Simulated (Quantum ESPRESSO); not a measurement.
# CaF2 (Fluorite): functionals and potentials for phonons, part 2 of 6

How much do the vibrations of CaF2 (Fluorite) move from one level of theory to another?

Quantum ESPRESSO 7.5; DFT LDA, scalar-relativistic, plane waves, PseudoDojo norm-conserving pseudopotentials.

So far. Step 2 (A first look): A gap of 6.9 eV opens on this mesh, so the crystal is taken as an insulator; the start stands at -6.7 GPa. Step 4 (Self-consistent run for the response): The cell stands at -0.011 GPa, close enough for phonons.

### 5. Linear response at Γ

At q = 0 one unit cell holds all displacements; symmetry groups them into irreducible representations that are solved one by one. The response to a field gives ε∞ and the Born charges, which polar modes need.

ph.in

```
phonons
&INPUTPH
  prefix = 'x'
  outdir = './tmp'
  fildyn = 'g.dyn'
  tr2_ph = 1.0d-18
  epsil  = .true.
/
0.000000000000 0.000000000000 0.000000000000
```

Started as:

```bash
> OMP_NUM_THREADS=1 mpirun -n 4 ph.x -nk 4 -in ph.in > ph.out
```

What it wrote:

```text
[banners, grids, parts of the stress and lines that vanish by symmetry left out]
[banner, memory and clock lines left out]
Program PHONON v.7.5

     ./tmp/x.save/

     IMPORTANT: XC functional enforced from input :
     Exchange-correlation= PW
                           (   1   4   0   0   0   0   0)
     Any further DFT definition will be discarded
     Please, verify this is what you really want

     G-vector sticks info

     Reading collected, re-writing distributed wavefunctions in ./tmp/

     Number and degeneracy of irreps per q-point
       N         xq(1)         xq(2)         xq(3)   N irreps
       1   0.000000000   0.000000000   0.000000000       3
        3   3   3

     Calculation of q =    0.0000000   0.0000000   0.0000000

     phonons

     bravais-lattice index     =            2
     lattice parameter (alat)  =      10.0541  a.u.
     unit-cell volume          =     254.0825 (a.u.)^3
     number of atoms/cell      =            3
     number of atomic types    =            2
     kinetic-energy cut-off    =      84.0000  Ry
     charge density cut-off    =     336.0000  Ry
     convergence threshold     =      1.0E-18
     beta                      =       0.7000
     number of iterations used =            4
     Exchange-correlation= PW
                           (   1   4   0   0   0   0   0)

     celldm(1)=   10.05414  celldm(2)=    0.00000  celldm(3)=    0.00000
     celldm(4)=    0.00000  celldm(5)=    0.00000  celldm(6)=    0.00000

     crystal axes: (cart. coord. in units of alat)
               a(1) = ( -0.5000  0.0000  0.5000 )
               a(2) = (  0.0000  0.5000  0.5000 )
               a(3) = ( -0.5000  0.5000  0.0000 )

     reciprocal axes: (cart. coord. in units 2 pi/alat)
               b(1) = ( -1.0000 -1.0000  1.0000 )
               b(2) = (  1.0000  1.0000  1.0000 )
               b(3) = ( -1.0000  1.0000 -1.0000 )

     Atoms inside the unit cell:

     Cartesian axes

     site n.  atom      mass           positions (alat units)
        1  Ca     40.0780   tau(    1) = (    0.00000    0.00000    0.00000  )
        2  F      18.9984   tau(    2) = (   -0.75000    0.75000    0.75000  )
        3  F      18.9984   tau(    3) = (   -0.25000    0.25000    0.25000  )

     Computing dynamical matrix for
                    q = (   0.0000000   0.0000000   0.0000000 )

     49 Sym.Ops. (with q -> -q+G )

     G cutoff =  860.3386  (  26469 G-vectors)     FFT grid: ( 45, 45, 45)
     number of k points=    29
                       cart. coord. in units 2pi/alat
        k(    1) = (   0.0000000   0.0000000   0.0000000), wk =   0.0039062
        k(    2) = (  -0.1250000   0.1250000  -0.1250000), wk =   0.0312500
        k(    3) = (  -0.2500000   0.2500000  -0.2500000), wk =   0.0312500
        [... further k-points left out ...]

     PseudoPot. # 1 for Ca read from file:
     ./pseudo/Ca.upf
     Pseudo is Norm-conserving + core correction, Zval = 10.0
     Using radial grid of 1724 points,  6 beta functions with:
                l(1) =   0
                l(2) =   0
                l(3) =   1
                l(4) =   1
                l(5) =   2
                l(6) =   2

     PseudoPot. # 2 for F  read from file:
     ./pseudo/F.upf
     Pseudo is Norm-conserving + core correction, Zval =  7.0
     Using radial grid of  824 points,  5 beta functions with:
                l(1) =   0
                l(2) =   0
                l(3) =   1
                l(4) =   1
                l(5) =   2

     Mode symmetry, O_h (m-3m)  point group:

     Electric field:
     Dielectric constant
     Born effective charges as d Force / d E

     Atomic displacements:
     There are    3 irreducible representations

     Representation     1      3 modes -  To be done

     Representation     2      3 modes -  To be done

     Representation     3      3 modes -  To be done

     Alpha used in Ewald sum =   2.8000

     Electric Fields Calculation

      iter #   1   av.it.:   6.1
      thresh= 1.000E-02 alpha_mix =  0.700 |ddv_scf|^2 =  1.053E-08

      iter #   2   av.it.:  13.2
      thresh= 1.026E-05 alpha_mix =  0.700 |ddv_scf|^2 =  1.453E-09

      iter #   3   av.it.:  12.8
      thresh= 3.812E-06 alpha_mix =  0.700 |ddv_scf|^2 =  2.122E-11

      iter #   4   av.it.:  13.0
      thresh= 4.607E-07 alpha_mix =  0.700 |ddv_scf|^2 =  4.075E-13

      iter #   5   av.it.:  12.5
      thresh= 6.384E-08 alpha_mix =  0.700 |ddv_scf|^2 =  7.648E-15

      iter #   6   av.it.:  12.9
      thresh= 8.745E-09 alpha_mix =  0.700 |ddv_scf|^2 =  1.586E-17

      iter #   7   av.it.:  12.4
      thresh= 3.982E-10 alpha_mix =  0.700 |ddv_scf|^2 =  7.453E-19

     End of electric fields calculation

          Dielectric constant in cartesian axis

          (       2.364570363       0.000000000       0.000000000 )
          (       0.000000000       2.364570363      -0.000000000 )
          (       0.000000000      -0.000000000       2.364570363 )

          Effective charges (d Force / dE) in cartesian axis without acoustic sum rule applied (asr)

           atom    1  Ca    Mean Z*:        2.38214
      Ex  (        2.38214       -0.00000       -0.00000 )
      Ey  (       -0.00000        2.38214        0.00000 )
      Ez  (       -0.00000        0.00000        2.38214 )
           atom    2  F     Mean Z*:       -1.19082
      Ex  (       -1.19082        0.00000        0.00000 )
      Ey  (        0.00000       -1.19082       -0.00000 )
      Ez  (        0.00000       -0.00000       -1.19082 )
           atom    3  F     Mean Z*:       -1.19082
      Ex  (       -1.19082        0.00000        0.00000 )
      Ey  (        0.00000       -1.19082       -0.00000 )
      Ez  (        0.00000       -0.00000       -1.19082 )

          Effective charges Sum: Mean:        0.00050
              0.00050        0.00000       -0.00000
             -0.00000        0.00050        0.00000
              0.00000        0.00000        0.00050

          Effective charges (d Force / dE) in cartesian axis with asr applied:
           atom    1  Ca    Mean Z*:        2.38198
      E*x (        2.38198       -0.00000       -0.00000 )
      E*y (       -0.00000        2.38198        0.00000 )
      E*z (       -0.00000        0.00000        2.38198 )
           atom    2  F     Mean Z*:       -1.19099
      E*x (       -1.19099        0.00000        0.00000 )
      E*y (        0.00000       -1.19099       -0.00000 )
      E*z (        0.00000       -0.00000       -1.19099 )
           atom    3  F     Mean Z*:       -1.19099
      E*x (       -1.19099        0.00000        0.00000 )
      E*y (        0.00000       -1.19099       -0.00000 )
      E*z (        0.00000       -0.00000       -1.19099 )

     Representation #   1 modes #   1   2   3

     Self-consistent Calculation

      iter #   1   av.it.:   7.8
      thresh= 1.000E-02 alpha_mix =  0.700 |ddv_scf|^2 =  9.053E-07

      iter #   2   av.it.:  12.9
      thresh= 9.515E-05 alpha_mix =  0.700 |ddv_scf|^2 =  5.999E-09

      iter #   3   av.it.:  13.0
      thresh= 7.746E-06 alpha_mix =  0.700 |ddv_scf|^2 =  2.561E-11

      iter #   4   av.it.:  13.2
      thresh= 5.060E-07 alpha_mix =  0.700 |ddv_scf|^2 =  3.068E-13

      iter #   5   av.it.:  12.9
      thresh= 5.539E-08 alpha_mix =  0.700 |ddv_scf|^2 =  2.366E-16

      iter #   6   av.it.:  12.8
      thresh= 1.538E-09 alpha_mix =  0.700 |ddv_scf|^2 =  9.098E-18

      iter #   7   av.it.:  13.3
      thresh= 3.016E-10 alpha_mix =  0.700 |ddv_scf|^2 =  2.856E-20

     End of self-consistent calculation

     Convergence has been achieved

     Representation #   2 modes #   4   5   6

     Self-consistent Calculation

[...]
End of self-consistent calculation

     Convergence has been achieved

     Representation #   3 modes #   7   8   9

     Self-consistent Calculation

      iter #   1   av.it.:   7.3
      thresh= 1.000E-02 alpha_mix =  0.700 |ddv_scf|^2 =  8.707E-07

      iter #   2   av.it.:  12.9
      thresh= 9.331E-05 alpha_mix =  0.700 |ddv_scf|^2 =  1.119E-07

      iter #   3   av.it.:  12.7
      thresh= 3.345E-05 alpha_mix =  0.700 |ddv_scf|^2 =  8.977E-10

      iter #   4   av.it.:  12.5
      thresh= 2.996E-06 alpha_mix =  0.700 |ddv_scf|^2 =  3.580E-12

      iter #   5   av.it.:  12.8
      thresh= 1.892E-07 alpha_mix =  0.700 |ddv_scf|^2 =  1.032E-14

      iter #   6   av.it.:  12.8
      thresh= 1.016E-08 alpha_mix =  0.700 |ddv_scf|^2 =  1.141E-16

      iter #   7   av.it.:  13.3
      thresh= 1.068E-09 alpha_mix =  0.700 |ddv_scf|^2 =  3.125E-19

     End of self-consistent calculation

     Convergence has been achieved

     Number of q in the star =    1
     List of q in the star:
          1   0.000000000   0.000000000   0.000000000

          Dielectric constant in cartesian axis

          (       2.364570363       0.000000000       0.000000000 )
          (       0.000000000       2.364570363      -0.000000000 )
          (       0.000000000      -0.000000000       2.364570363 )

          Effective charges (d Force / dE) in cartesian axis without acoustic sum rule applied (asr)

           atom    1  Ca    Mean Z*:        2.38214
      Ex  (        2.38214       -0.00000       -0.00000 )
      Ey  (       -0.00000        2.38214        0.00000 )
      Ez  (       -0.00000        0.00000        2.38214 )
           atom    2  F     Mean Z*:       -1.19082
      Ex  (       -1.19082        0.00000        0.00000 )
      Ey  (        0.00000       -1.19082       -0.00000 )
      Ez  (        0.00000       -0.00000       -1.19082 )
           atom    3  F     Mean Z*:       -1.19082
      Ex  (       -1.19082        0.00000        0.00000 )
      Ey  (        0.00000       -1.19082       -0.00000 )
      Ez  (        0.00000       -0.00000       -1.19082 )

          Effective charges Sum: Mean:        0.00050
              0.00050        0.00000       -0.00000
             -0.00000        0.00050        0.00000
              0.00000        0.00000        0.00050

          Effective charges (d Force / dE) in cartesian axis with asr applied:
           atom    1  Ca    Mean Z*:        2.38198
      E*x (        2.38198       -0.00000       -0.00000 )
      E*y (       -0.00000        2.38198        0.00000 )
      E*z (       -0.00000        0.00000        2.38198 )
           atom    2  F     Mean Z*:       -1.19099
      E*x (       -1.19099        0.00000        0.00000 )
      E*y (        0.00000       -1.19099       -0.00000 )
      E*z (        0.00000       -0.00000       -1.19099 )
           atom    3  F     Mean Z*:       -1.19099
      E*x (       -1.19099        0.00000        0.00000 )
      E*y (        0.00000       -1.19099       -0.00000 )
      E*z (        0.00000       -0.00000       -1.19099 )

     Diagonalizing the dynamical matrix

     q = (    0.000000000   0.000000000   0.000000000 )

 **************************************************************************
     freq (    1) =      -0.075464 [THz] =      -2.517221 [cm-1]
     freq (    2) =      -0.075464 [THz] =      -2.517221 [cm-1]
     freq (    3) =      -0.075464 [THz] =      -2.517221 [cm-1]
     freq (    4) =       8.358838 [THz] =     278.820828 [cm-1]
     freq (    5) =       8.358838 [THz] =     278.820828 [cm-1]
     freq (    6) =       8.358838 [THz] =     278.820828 [cm-1]
     freq (    7) =      10.180173 [THz] =     339.574018 [cm-1]
     freq (    8) =      10.180173 [THz] =     339.574018 [cm-1]
     freq (    9) =      10.180173 [THz] =     339.574018 [cm-1]
 **************************************************************************

     Mode symmetry, O_h (m-3m)  point group:

     freq (   1-   3) =         -2.5  [cm-1]   --> T_1u G_15  G_4- I
     freq (   4-   6) =        278.8  [cm-1]   --> T_1u G_15  G_4- I
     freq (   7-   9) =        339.6  [cm-1]   --> T_2g G_25' G_5+ R
```

Elapsed: 2 min, on 4 MPI ranks of Intel Xeon 6975P-C (Granite Rapids), shared host; 7.9 min of CPU time.

This step gave:

| Quantity | Value |
| --- | --- |
| miss of the charge sum rule | 5.00e-4 e |
| largest acoustic frequency at the zone centre before the sum rule | -2.52 cm⁻¹ |
| highest optical zone-centre mode (no LO-TO term) | 339.6 cm⁻¹ |
| lowest optical zone-centre mode | 278.8 cm⁻¹ |
| mean high-frequency dielectric constant | 2.365 |
| largest Born charge in size (third of the trace) | 2.382 e |

Born charge (rows field, columns displacement), before the sum rule (e), principal values of the symmetric part by kind of site:

| atom | atoms with these values | low | middle | high | mean |
| --- | --- | --- | --- | --- | --- |
| Ca1 | 1 | 2.38 | 2.38 | 2.38 | 2.38 |
| F2 | 2 | -1.19 | -1.19 | -1.19 | -1.19 |

In full for Ca1:

```
2.38 0.00 0.00
0.00 2.38 0.00
0.00 0.00 2.38
```

High-frequency dielectric tensor:

```
2.36 0.00 0.00
0.00 2.36 0.00
0.00 0.00 2.36
```

The acoustic modes at Γ come out as far as 2.5 cm⁻¹ from zero, where they should vanish, a small numerical error; the Born charges miss their sum rule by 5.0e-4 e, which is good.

### 6. Zone-centre analysis

A rigid shift of the crystal must cost nothing, but grids and finite bases break this; the acoustic sum rule is imposed before the matrix is diagonalised again. With Born charges the intensities follow, and the static dielectric tensor.

dynmat.in

```
&INPUT
  fildyn = 'g.dyn'
  asr    = 'simple'
  fileig = 'dynmat.eig'
  lperm  = .true.
/
```

Started as:

```bash
> dynmat.x -in dynmat.in > dynmat.out
```

What it wrote:

```text
[banner, memory and clock lines left out]
Program DYNMAT v.7.5

     Reading Dynamical Matrix from file g.dyn
     ...Force constants read
     ...epsilon and Z* read
     A direction for q was not specified:TO-LO splitting will be absent

     Polarizability (A^3 units)
     multiply by 0.687353 for Clausius-Mossotti correction
         4.088503    0.000000    0.000000
         0.000000    4.088503   -0.000000
         0.000000   -0.000000    4.088503

     IR activities are in (D/A)^2/amu units

# mode   [cm-1]    [THz]      IR
    1      0.00    0.0000    0.0000
    2      0.00    0.0000    0.0000
    3      0.00    0.0000    0.0000
    4    278.83    8.3592    6.7112
    5    278.83    8.3592    6.7112
    6    278.83    8.3592    6.7112
    7    339.59   10.1806    0.0000
    8    339.59   10.1806    0.0000
    9    339.59   10.1806    0.0000

Electronic dielectric permittivity tensor (relative, adimensional)
         2.364570    0.000000    0.000000
         0.000000    2.364570   -0.000000
         0.000000   -0.000000    2.364570

 ... with zone-center polar mode contributions
         7.254357   -0.000000   -0.000000
        -0.000000    7.254357    0.000000
        -0.000000    0.000000    7.254357

[end of the log left out, with the tail of the file of modes that dynmat.x writes under the same name]
```

It took 0.65 s on 1 thread.

Numbers from this step:

- mean static dielectric constant: 7.254

Unit eigenvectors of the mass-weighted matrix after the sum rule; no LO-TO term. The modes at Γ (shares of kinetic energy by element, %):

| mode | frequency (cm⁻¹) | symmetry | Ca % | F % |
| --- | --- | --- | --- | --- |
| 1 | 0.0 | acoustic | 51 | 49 |
| 2 | 0.0 | acoustic | 51 | 49 |
| 3 | 0.0 | acoustic | 51 | 49 |
| 4 | 278.8 | T1u | 49 | 51 |
| 5 | 278.8 | T1u | 49 | 51 |
| 6 | 278.8 | T1u | 49 | 51 |
| 7 | 339.6 | T2g | 0 | 100 |
| 8 | 339.6 | T2g | 0 | 100 |
| 9 | 339.6 | T2g | 0 | 100 |

Displacements in mode 6 (278.8 cm⁻¹), the largest set to 1:
```
Ca1  0.13 -0.06  0.95
F2  -0.14  0.06 -1.00
F3  -0.14  0.06 -1.00
```

Displacements in mode 8 (339.6 cm⁻¹), the largest set to 1:
```
Ca1  0.00  0.00  0.00
F2  -0.04  0.24  1.00
F3   0.04 -0.24 -1.00
```

Degenerate modes summed, no LO-TO term. Lines of the infrared spectrum (strongest = 100):

| position (cm⁻¹) | lines merged | label | IR intensity, relative |
| --- | --- | --- | --- |
| 279 | 3 | T1u | 100 |
| 340 | 3 | T2g | 0.0 |

Static dielectric tensor (ions relaxed, fixed cell):

```
7.25 0.00 0.00
0.00 7.25 0.00
0.00 0.00 7.25
```

The rule moves no optical mode by more than 0.1 cm⁻¹.

### 7. Modes along a direction of q (1 0 0)

A longitudinal polar mode sets up a macroscopic field that stiffens it; the term hangs on the direction from which q goes to zero.

dynmat.in

```
&INPUT
  fildyn = 'g.dyn'
  asr    = 'simple'
  fileig = 'dynmat.eig'
  q(1)   = 1.0
  q(2)   = 0.0
  q(3)   = 0.0
/
```

Started as:

```bash
> dynmat.x -in dynmat.in > dynmat.out
```

What it wrote:

```text
[banner, memory and clock lines left out]
Program DYNMAT v.7.5

     Reading Dynamical Matrix from file g.dyn
     ...Force constants read
     ...epsilon and Z* read

     Polarizability (A^3 units)
     multiply by 0.687353 for Clausius-Mossotti correction
         4.088503    0.000000    0.000000
         0.000000    4.088503   -0.000000
         0.000000   -0.000000    4.088503

     IR activities are in (D/A)^2/amu units

# mode   [cm-1]    [THz]      IR
    1     -0.00   -0.0000    0.0000
    2     -0.00   -0.0000    0.0000
    3     -0.00   -0.0000    0.0000
    4    278.83    8.3592    6.7112
    5    278.83    8.3592    6.7112
    6    339.59   10.1806    0.0000
    7    339.59   10.1806    0.0000
    8    339.59   10.1806    0.0000
    9    488.39   14.6416    6.7112

[end of the log left out, with the tail of the file of modes that dynmat.x writes under the same name]
```

The job ended after 0.64 s (1 thread).

Read from the output:

- highest mode moved by the LO-TO term: 488.4 cm⁻¹

Zone-centre frequencies as printed; negative means imaginary. Modes:

| mode | frequency (cm⁻¹) |
| --- | --- |
| 1 | 0 |
| 2 | 0 |
| 3 | 0 |
| 4 | 278.8 |
| 5 | 278.8 |
| 6 | 339.6 |
| 7 | 339.6 |
| 8 | 339.6 |
| 9 | 488.4 |

The field moves one mode, from 279 to 488 cm⁻¹; the others stay.

(Part 2 of 6 ends here.)

[Host names and launcher messages were left out of these logs when they were recorded.]

[Logs are printed without paths, hosts, clocks, repeated set-up lines and the standing remarks that a program may print on its own settings, such as how far it seeks lower states.]

[Hosts, paths, dates, database ids (printed as entryN), source tags and the programs' standing remarks are cut or masked in the printed files.]
